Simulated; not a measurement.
## Preparing Ga2O3 (C2/m) as a host crystal

Aim: the runs on the perfect crystal Ga2O3 (C2/m) that a defect calculation needs first.

Method: plane-wave PAW DFT, PBE; relaxation of the defect-free supercell from random displacements, a test of the host's stability; PAW set soft_1.

## Step 1: Starting point

The cell holds 120 atoms: 48 Ga and 72 O. Its edges and angles: a = 12.456 Å, b = 9.250 Å, c = 11.754 Å, α = 90.0°, β = 103.7°, γ = 90.0°.

## Step 2: Defect free supercell relaxed from displaced atoms

The input displaces the atoms at random before the relaxation, so that it can leave a symmetric saddle if there is one.

Contents of pristine.rattled/input.yaml:

```yaml
crystal:
  lattice:
    - [12.4559542285, 0.0, 0.0134557017]
    - [0.0, 9.2496621842, 0.0]
    - [-2.7954364898, 0.0, 11.4171551512]
  atoms:
    - { symbol: Ga, position: [0.3415090591, 0.0, 0.3429038664] }
    - { symbol: Ga, position: [0.8415090591, 0.1666666667, 0.3429038664] }
    - { symbol: Ga, position: [0.1584909409, 0.1666666667, 0.1570961336] }
    - { symbol: Ga, position: [0.6584909409, 0.0, 0.1570961336] }
    - { symbol: Ga, position: [0.4100914822, 0.1666666667, 0.1026311576] }
    - { symbol: Ga, position: [0.9100914822, 0.0, 0.1026311576] }
    - { symbol: Ga, position: [0.0899085178, 0.0, 0.3973688424] }
    - { symbol: Ga, position: [0.5899085178, 0.1666666667, 0.3973688424] }
    - { symbol: O, position: [0.0040000826, 0.1666666667, 0.3716554877] }
    - { symbol: O, position: [0.5040000826, 0.0, 0.3716554877] }
    - { symbol: O, position: [0.4959999174, 0.0, 0.1283445123] }
    - { symbol: O, position: [0.9959999174, 0.1666666667, 0.1283445123] }
    - { symbol: O, position: [0.3263076893, 0.1666666667, 0.2178350308] }
    - { symbol: O, position: [0.8263076893, 0.0, 0.2178350308] }
    - { symbol: O, position: [0.1736923107, 0.0, 0.2821649692] }
    - { symbol: O, position: [0.6736923107, 0.1666666667, 0.2821649692] }
    - { symbol: O, position: [0.1634951112, 0.0, 0.0545787915] }
    - { symbol: O, position: [0.6634951112, 0.1666666667, 0.0545787915] }
    - { symbol: O, position: [0.3365048888, 0.1666666667, 0.4454212085] }
    - { symbol: O, position: [0.8365048888, 0.0, 0.4454212085] }
    - { symbol: Ga, position: [0.3415090591, 0.0, 0.8429038664] }
    - { symbol: Ga, position: [0.8415090591, 0.1666666667, 0.8429038664] }
    - { symbol: Ga, position: [0.1584909409, 0.1666666667, 0.6570961336] }
    - { symbol: Ga, position: [0.6584909409, 0.0, 0.6570961336] }
    - { symbol: Ga, position: [0.4100914822, 0.1666666667, 0.6026311576] }
    - { symbol: Ga, position: [0.9100914822, 0.0, 0.6026311576] }
    - { symbol: Ga, position: [0.0899085178, 0.0, 0.8973688424] }
    - { symbol: Ga, position: [0.5899085178, 0.1666666667, 0.8973688424] }
    - { symbol: O, position: [0.0040000826, 0.1666666667, 0.8716554877] }
    - { symbol: O, position: [0.5040000826, 0.0, 0.8716554877] }
[... 84 atom lines left out ...]
    - { symbol: O, position: [0.1736923107, 0.6666666667, 0.7821649692] }
    - { symbol: O, position: [0.6736923107, 0.8333333333, 0.7821649692] }
    - { symbol: O, position: [0.1634951112, 0.6666666667, 0.5545787915] }
    - { symbol: O, position: [0.6634951112, 0.8333333333, 0.5545787915] }
    - { symbol: O, position: [0.3365048888, 0.8333333333, 0.9454212085] }
    - { symbol: O, position: [0.8365048888, 0.6666666667, 0.9454212085] }
basis:
  ecutwfc: 420
  xc_grid: 2
hamiltonian:
  xc: pbe
  pseudopotentials: { kind: paw, paw: { folder: soft_1 } }
kpoints:
  mp_grid: { grid: [1, 1, 1] }
scf:
  occupations: { method: fermi_dirac, width: 0.01 }
  max_iter: 100
  lower_state_search: "off"
output:
  forces: true
relax:
  f_tol: 0.015
  max_steps: 120
  random_displacement: { amplitude: 0.06, seed: 4458 }
checkpoint:
  write: "../pristine.rattled.run"
  compress: false
  write_wavefunctions: false
  write_every: 100000
```

The run is started by

```sh
$ dft run input.yaml --threads 8 --pin off --max-ram 15073MiB --backend cpu --events-out ev --progress --plain --runs-dir out
```

Numbers of over 12 decimals in the logs are rounded to 6 here.

The program printed:

```text
[... repeated set-up lines and file paths are left out, and long positions are rounded to six places ...]
Engine: dft, x86_64-unknown-linux-gnu
Pseudopotentials: kind: paw
Pseudopotential: Ga, paw, valence charge 13, recommended cutoff 420 eV (normal), soft_1/Ga.paw
Pseudopotential: O, paw, valence charge 6, recommended cutoff 420 eV (normal), soft_1/O.paw
Functional definition: PBE
  parameter kappa = 0.804
  parameter beta = 0.066725
  exchange = pbe_x(kappa = kappa, mu = beta*pi^2/3)
  correlation = pbe_c(beta = beta)
Crystal: 120 atoms, lattice volume = 1315.757 Å³
Basis set: ecut = 420 eV, 25765 PW (Γ), exchange–correlation on 180×128×160 points (8 copies of the dense FFT grid, shifted against one another)
Bands: 648, of which v1, the nominal top of the filled ones, is band 528 counted from 1 (527 counted from 0)
Symmetry: 1 space group operations
k-points: 1
Non-local potential: Ga, projectors of the file, l = 0: 2, l = 1: 2, l = 2: 3, l = 3: 1
Non-local potential: O, projectors of the file, l = 0: 2, l = 1: 2, l = 2: 1
PAW form: soft (Blöchl's): semilocal exchange-correlation on the pseudo side does not see the compensation charge
PAW one-centre angular grid: Ga, 590 points (default); XC on 64 Gauss nodes
PAW one-centre angular grid: O, 110 points (default); XC on 64 Gauss nodes
Initial density: superposition of atomic densities (chi_scale 0.1, normalization cell, long waves kept (reshape's long-wave potential 0.11 eV rms))
Initial wavefunctions: pseudopotential atomic-orbital guess
Functional: x = pbe(κ = 0.804, μ = 0.219515), c = pbe(β = 0.066725)
SCF iter   1: F=—  HF=-222506.243013 eV  |F-HF|=—  |Δ(HF+E_count)|=         —  Δρ=1.19e-1  dr2=9.00e1  ethr=3.10e-3  ⟨swp⟩=4.0  Hψ=1963  notcnv=0  defer=42
preconditioner: auto → Resta (q_TF=auto, 2.630 Å⁻¹)  ε∞=4.2  [insulator: Δε(μ)=2.347 eV  Ē_g=18.465 eV  σ=0.010 eV  W_gap=1.00  n_scr=398 (ndim 8)  ℏωp=33.3 eV  f_vac=0.000  D(μ)=0.00/eV (n_scr^D=0)  ε∞_Penn≈4.2]
SCF iter   2: F=—  HF=-222484.546225 eV  |F-HF|=—  |Δ(HF+E_count)|=    2.17e1  Δρ=5.47e-2  dr2=2.14e1  ethr=3.10e-3  ⟨swp⟩=2.0  Hψ=1209  notcnv=0  defer=113
SCF iter   3: F=—  HF=-222477.939169 eV  |F-HF|=—  |Δ(HF+E_count)|=    6.61e0  Δρ=1.64e-2  dr2=2.20e0  ethr=2.03e-3  ⟨swp⟩=2.0  Hψ=998  notcnv=0  defer=113
SCF iter   4: F=—  HF=-222476.481647 eV  |F-HF|=—  |Δ(HF+E_count)|=    1.46e0  Δρ=4.69e-3  dr2=2.19e-1  ethr=2.09e-4  ⟨swp⟩=2.0  Hψ=1209  notcnv=0  defer=113
SCF iter   5: F=—  HF=-222476.703392 eV  |F-HF|=—  |Δ(HF+E_count)|=   2.22e-1  Δρ=1.41e-3  dr2=2.02e-2  ethr=2.08e-5  ⟨swp⟩=3.0  Hψ=1062  notcnv=0  defer=113
SCF iter   6: F=—  HF=-222476.720074 eV  |F-HF|=—  |Δ(HF+E_count)|=   1.67e-2  Δρ=3.75e-4  dr2=1.38e-3  ethr=1.92e-6  ⟨swp⟩=2.0  Hψ=998  notcnv=0  defer=113
SCF iter   7: F=—  HF=-222476.722434 eV  |F-HF|=—  |Δ(HF+E_count)|=   2.36e-3  Δρ=2.00e-4  dr2=3.70e-4  ethr=1.31e-7  ⟨swp⟩=2.0  Hψ=1063  notcnv=0  defer=113
SCF iter   8: F=—  HF=-222476.722568 eV  |F-HF|=—  |Δ(HF+E_count)|=   1.33e-4  Δρ=4.95e-5  dr2=3.60e-5  ethr=3.51e-8  ⟨swp⟩=2.0  Hψ=1005  notcnv=0  defer=113
SCF iter   9: F=-222476.722612 eV  HF=-222476.722611 eV  |F-HF|=9.24e-7  |Δ(HF+E_count)|=   4.29e-5  Δρ=1.07e-5  dr2=1.71e-6  ethr=5.33e-10  ⟨swp⟩=4.0  Hψ=2032  notcnv=0
SCF 1 converged in 9 iterations: F = -222476.722612 eV  dr2 = 1.71e-6
  greatest PAW one-centre occupation: 0.998 electrons in one spin orbital (limit 2), on the Ga atom at site 101 (counted from 0), in its partial waves of l = 2
relax step   1: F+E_penalty+E_count = -222476.72261152 eV  Δ(F+E_penalty+E_count) = +0.000e0 eV  max|allowed force component| = 2.028e0 eV/Å  Δτ_max = 0.0000 Å  (9 SCF iters, dr2 threshold 5.63e-6 eV, accepted)
[... the SCF cycles and remarks between the steps are left out from here to the last step ...]
relax step   2: F+E_penalty+E_count = -222479.25919157 eV  Δ(F+E_penalty+E_count) = -2.537e0 eV  max|allowed force component| = 1.257e0 eV/Å  Δτ_max = 0.0760 Å  (6 SCF iters, dr2 threshold 1.00e-4 eV, accepted)
relax step   3: F+E_penalty+E_count = -222480.31582988 eV  Δ(F+E_penalty+E_count) = -1.057e0 eV  max|allowed force component| = 4.069e-2 eV/Å  Δτ_max = 0.0719 Å  (6 SCF iters, dr2 threshold 9.87e-5 eV, accepted)
relax step   4: F+E_penalty+E_count = -222480.31586464 eV  Δ(F+E_penalty+E_count) = -3.476e-5 eV  max|allowed force component| = 4.151e-2 eV/Å  Δτ_max = 0.0000 Å  (5 SCF iters, accepted)
SCF iter   1: F=—  HF=-222480.315478 eV  |F-HF|=—  |Δ(HF+E_count)|=         —  Δρ=1.01e-3  dr2=4.29e-3  ethr=5.60e-6  ⟨swp⟩=2.0  Hψ=1288  notcnv=0  defer=113
SCF iter   2: F=—  HF=-222480.314496 eV  |F-HF|=—  |Δ(HF+E_count)|=   9.82e-4  Δρ=4.91e-4  dr2=1.02e-3  ethr=4.06e-7  ⟨swp⟩=2.0  Hψ=986  notcnv=0  defer=113
SCF iter   3: F=—  HF=-222480.314545 eV  |F-HF|=—  |Δ(HF+E_count)|=   4.87e-5  Δρ=8.51e-5  dr2=7.52e-5  ethr=9.69e-8  ⟨swp⟩=2.0  Hψ=982  notcnv=0  defer=113
SCF iter   4: F=—  HF=-222480.317566 eV  |F-HF|=—  |Δ(HF+E_count)|=   3.02e-3  Δρ=3.67e-5  dr2=1.58e-5  ethr=7.12e-9  ⟨swp⟩=2.0  Hψ=1063  notcnv=0  defer=113
SCF iter   5: F=—  HF=-222480.317567 eV  |F-HF|=—  |Δ(HF+E_count)|=   9.21e-7  Δρ=1.67e-5  dr2=3.15e-6  ethr=1.50e-9  ⟨swp⟩=2.0  Hψ=751  notcnv=0  defer=113
SCF iter   6: F=—  HF=-222480.317567 eV  |F-HF|=—  |Δ(HF+E_count)|=   3.52e-7  Δρ=4.94e-6  dr2=3.14e-7  ethr=2.98e-10  ⟨swp⟩=2.0  Hψ=1059  notcnv=0  defer=113
SCF iter   7: F=-222480.317567 eV  HF=-222480.317567 eV  |F-HF|=1.86e-9  |Δ(HF+E_count)|=   1.74e-8  Δρ=1.21e-6  dr2=2.23e-8  ethr=9.47e-12  ⟨swp⟩=3.0  Hψ=1708  notcnv=0
SCF 5 converged in 7 iterations: F = -222480.317567 eV  dr2 = 2.23e-8
relax step   5: F+E_penalty+E_count = -222480.31756729 eV  Δ(F+E_penalty+E_count) = -1.703e-3 eV  max|allowed force component| = 2.005e-3 eV/Å  Δτ_max = 0.0069 Å  (7 SCF iters, accepted)
SCF converged after 7 iterations
Free energy (F): -222480.317567 eV
Harris-Foulkes:  -222480.317567 eV  (|F-HF|=1.86e-9)
Internal energy: -222480.317567 eV  (E = F + TS)
E sigma→0 (E₀):  -222480.317567 eV
Fermi energy:    8.544375 eV
--- Per-component energies (eV) ---
  E_band       = -1780.855329
  E_kinetic    = 17499.741842
  E_local      = -85960.000331  (includes V_loc(G=0)·N_el)
  E_nonlocal   = -389.533631
  E_hartree    = 49854.939106
  E_xc         = -8103.147815
  E_vxc        = -9164.408929  (∫ρ·V_xc dr)
  E_paw        = -107784.389165  (= ΣΔE_a)
  E_vpaw       = -23476.576522  (= ΣTr[D̂ρ^β])
  E_aug_tail   = 0.046111  (compensation charges beyond the density's cutoff)
  E_ewald      = -87597.973684
  E_smearing   = -0.000000  (= −TS)
  E_closure    = 0.000000  (closes the sum)
[...]
atom  28  Ga     0.00040919    -0.00009256     0.00041658
  atom  29  O      0.00001361     0.00046967     0.00057259
  atom  30  O      0.00154297    -0.00041989     0.00008160
  atom  31  O     -0.00017756     0.00031751     0.00001851
  atom  32  O      0.00037756     0.00025919    -0.00107991
  atom  33  O     -0.00090209    -0.00029189     0.00112394
  atom  34  O     -0.00008230     0.00071648     0.00025115
  atom  35  O     -0.00010119     0.00034412     0.00114290
  atom  36  O      0.00032420    -0.00025486     0.00024566
  atom  37  O      0.00038111     0.00003742     0.00024517
  atom  38  O     -0.00046086    -0.00002893     0.00036056
  atom  39  O      0.00035232    -0.00074573    -0.00040853
  atom  40  O      0.00037196     0.00010965    -0.00027219
[...]
atom 109  O     -0.00019436    -0.00015663     0.00075730
  atom 110  O      0.00048737     0.00026560     0.00092536
  atom 111  O      0.00038376     0.00005588     0.00004101
  atom 112  O     -0.00000794    -0.00028330    -0.00096301
  atom 113  O      0.00008172     0.00150877     0.00077442
  atom 114  O     -0.00026257     0.00006922     0.00058052
  atom 115  O     -0.00068640    -0.00004674     0.00026788
  atom 116  O      0.00062773    -0.00056505     0.00035697
  atom 117  O     -0.00005446    -0.00088930     0.00009989
  atom 118  O      0.00023007     0.00003298    -0.00011196
  atom 119  O      0.00069159    -0.00016418     0.00056641
  atom 120  O      0.00064397     0.00032163    -0.00023851
  max |Σ_I F_I| component: 2.91e-5 eV/Å
--- Relaxed structure (5 steps of the walk, 5 accepted, 0 SCFs on fresh bases) ---
  F+E_penalty+E_count = -222480.31756729 eV   max|allowed force component| = 2.005e-3 eV/Å
  atoms:
    - { symbol: Ga, position: [0.341403, 0.000342, 0.342796] }
    - { symbol: Ga, position: [0.841404, 0.167077, 0.342789] }
    - { symbol: Ga, position: [0.158417, 0.167045, 0.156884] }
    - { symbol: Ga, position: [0.658418, 0.000422, 0.156870] }
    - { symbol: Ga, position: [0.410147, 0.167086, 0.102532] }
    - { symbol: Ga, position: [0.910144, 0.000390, 0.102515] }
    - { symbol: Ga, position: [0.089657, 0.000401, 0.397139] }
    - { symbol: Ga, position: [0.589670, 0.167006, 0.397153] }
    - { symbol: O, position: [0.003785, 0.167066, 0.371307] }
    - { symbol: O, position: [0.503783, 0.000344, 0.371329] }
    - { symbol: O, position: [0.496028, 0.000421, 0.128357] }
    - { symbol: O, position: [0.996027, 0.167052, 0.128308] }
    - { symbol: O, position: [0.325933, 0.167055, 0.217310] }
    - { symbol: O, position: [0.825936, 0.000398, 0.217303] }
    - { symbol: O, position: [0.173878, 0.000376, 0.282374] }
    - { symbol: O, position: [0.673887, 0.167055, 0.282378] }
    - { symbol: O, position: [0.162938, 0.000378, 0.054316] }
    - { symbol: O, position: [0.662922, 0.167087, 0.054315] }
    - { symbol: O, position: [0.336877, 0.167012, 0.445361] }
    - { symbol: O, position: [0.836887, 0.000408, 0.445358] }
    - { symbol: Ga, position: [0.341391, 0.000429, 0.842791] }
    - { symbol: Ga, position: [0.841390, 0.167038, 0.842793] }
    - { symbol: Ga, position: [0.158393, 0.167063, 0.656887] }
    - { symbol: Ga, position: [0.658388, 0.000335, 0.656881] }
    - { symbol: Ga, position: [0.410143, 0.167005, 0.602521] }
    - { symbol: Ga, position: [0.910128, 0.000390, 0.602527] }
    - { symbol: Ga, position: [0.089659, 0.000362, 0.897157] }
    - { symbol: Ga, position: [0.589655, 0.167079, 0.897147] }
    - { symbol: O, position: [0.003777, 0.167027, 0.871332] }
    - { symbol: O, position: [0.503766, 0.000418, 0.871335] }
    - { symbol: O, position: [0.496012, 0.000330, 0.628340] }
    - { symbol: O, position: [0.996011, 0.167049, 0.628371] }
    - { symbol: O, position: [0.325928, 0.167047, 0.717294] }
    - { symbol: O, position: [0.825914, 0.000353, 0.717300] }
    - { symbol: O, position: [0.173872, 0.000385, 0.782371] }
    - { symbol: O, position: [0.673863, 0.167043, 0.782369] }
    - { symbol: O, position: [0.162896, 0.000399, 0.554309] }
    - { symbol: O, position: [0.662924, 0.167001, 0.554314] }
    - { symbol: O, position: [0.336884, 0.167093, 0.945369] }
    - { symbol: O, position: [0.836866, 0.000374, 0.945358] }
    - { symbol: Ga, position: [0.341403, 0.333690, 0.342793] }
    - { symbol: Ga, position: [0.841413, 0.500407, 0.342788] }
    - { symbol: Ga, position: [0.158421, 0.500369, 0.156874] }
    - { symbol: Ga, position: [0.658417, 0.333760, 0.156882] }
    - { symbol: Ga, position: [0.410155, 0.500417, 0.102519] }
    - { symbol: Ga, position: [0.910152, 0.333720, 0.102515] }
    - { symbol: Ga, position: [0.089665, 0.333731, 0.397151] }
    - { symbol: Ga, position: [0.589668, 0.500337, 0.397144] }
    - { symbol: O, position: [0.003789, 0.500397, 0.371284] }
    - { symbol: O, position: [0.503787, 0.333675, 0.371331] }
    - { symbol: O, position: [0.496030, 0.333750, 0.128355] }
    - { symbol: O, position: [0.996035, 0.500383, 0.128314] }
    - { symbol: O, position: [0.325939, 0.500391, 0.217302] }
    - { symbol: O, position: [0.825938, 0.333731, 0.217297] }
    - { symbol: O, position: [0.173876, 0.333702, 0.282368] }
    - { symbol: O, position: [0.673887, 0.500385, 0.282377] }
    - { symbol: O, position: [0.162961, 0.333706, 0.054305] }
    - { symbol: O, position: [0.662919, 0.500421, 0.054306] }
    - { symbol: O, position: [0.336877, 0.500338, 0.445365] }
    - { symbol: O, position: [0.836902, 0.333735, 0.445364] }
    - { symbol: Ga, position: [0.341398, 0.333743, 0.842801] }
    - { symbol: Ga, position: [0.841399, 0.500376, 0.842786] }
    - { symbol: Ga, position: [0.158392, 0.500396, 0.656903] }
    - { symbol: Ga, position: [0.658404, 0.333675, 0.656872] }
    - { symbol: Ga, position: [0.410127, 0.500330, 0.602530] }
    - { symbol: Ga, position: [0.910135, 0.333714, 0.602531] }
    - { symbol: Ga, position: [0.089664, 0.333688, 0.897152] }
    - { symbol: Ga, position: [0.589648, 0.500418, 0.897144] }
    - { symbol: O, position: [0.003781, 0.500361, 0.871328] }
    - { symbol: O, position: [0.503783, 0.333746, 0.871325] }
    - { symbol: O, position: [0.496014, 0.333674, 0.628323] }
    - { symbol: O, position: [0.996015, 0.500383, 0.628333] }
[...]
- { symbol: Ga, position: [0.341403, 0.667007, 0.342799] }
    - { symbol: Ga, position: [0.841399, 0.833732, 0.342783] }
    - { symbol: Ga, position: [0.158406, 0.833702, 0.156875] }
    - { symbol: Ga, position: [0.658416, 0.667095, 0.156875] }
    - { symbol: Ga, position: [0.410149, 0.833757, 0.102527] }
    - { symbol: Ga, position: [0.910145, 0.667044, 0.102512] }
    - { symbol: Ga, position: [0.089667, 0.667064, 0.397147] }
    - { symbol: Ga, position: [0.589660, 0.833670, 0.397151] }
[...]
- { symbol: Ga, position: [0.341392, 0.667093, 0.842796] }
    - { symbol: Ga, position: [0.841380, 0.833707, 0.842777] }
    - { symbol: Ga, position: [0.158397, 0.833736, 0.656876] }
    - { symbol: Ga, position: [0.658399, 0.667000, 0.656869] }
    - { symbol: Ga, position: [0.410136, 0.833657, 0.602528] }
    - { symbol: Ga, position: [0.910148, 0.667054, 0.602526] }
    - { symbol: Ga, position: [0.089649, 0.667036, 0.897148] }
    - { symbol: Ga, position: [0.589651, 0.833751, 0.897139] }
    - { symbol: O, position: [0.003772, 0.833704, 0.871327] }
    - { symbol: O, position: [0.503770, 0.667082, 0.871314] }
    - { symbol: O, position: [0.496014, 0.666994, 0.628335] }
    - { symbol: O, position: [0.996015, 0.833729, 0.628365] }
    - { symbol: O, position: [0.325917, 0.833692, 0.717293] }
    - { symbol: O, position: [0.825923, 0.667032, 0.717292] }
    - { symbol: O, position: [0.173870, 0.667051, 0.782375] }
    - { symbol: O, position: [0.673856, 0.833714, 0.782361] }
    - { symbol: O, position: [0.162901, 0.667063, 0.554315] }
    - { symbol: O, position: [0.662911, 0.833670, 0.554312] }
    - { symbol: O, position: [0.336881, 0.833760, 0.945361] }
    - { symbol: O, position: [0.836869, 0.667040, 0.945352] }
```

Elapsed: 26 s, on 8 threads of Intel Xeon 6975P-C (Granite Rapids), shared host; peak memory 2.5 GiB; 3 min of CPU time.

Step by step:

```tsv
step	energy less that of the first step (eV)	largest force component (eV/Å)
1	0.0000	2.0280
2	-2.5366	1.2569
3	-3.5932	0.0407
4	-3.5933	0.0415
5	-3.5950	0.0020
```

The relaxation ends 30 meV an atom lower than the displaced start, with a largest force component of 0.0020 eV/Å.

## Step 3: Summary of results

| Property | Result |
| --- | --- |
| symmetric supercell less the displaced and relaxed one | 0.000 eV |

**Reading.** The energy fell by 3.595 eV from the randomly displaced start; against the sites as typed, O37 ends farthest off, by 0.01 Å, once the mean shift is taken out. The displaced cell ends within 0.01 eV of the symmetric one, so no lower structure shows in this supercell. All at zero temperature.

[Logs are printed without paths, hosts, clocks, repeated set-up lines and the standing remarks that a program may print on its own settings, such as how far it seeks lower states.]

[Hosts, paths, dates, database ids (printed as entryN), source tags and the programs' standing remarks are cut or masked in the printed files.]

[Runs of the host that timed out are not shown.]

[For some hosts the program warned that the k-mesh of the response run may be too coarse for force constants and the static dielectric constant; such warnings are not always shown.]
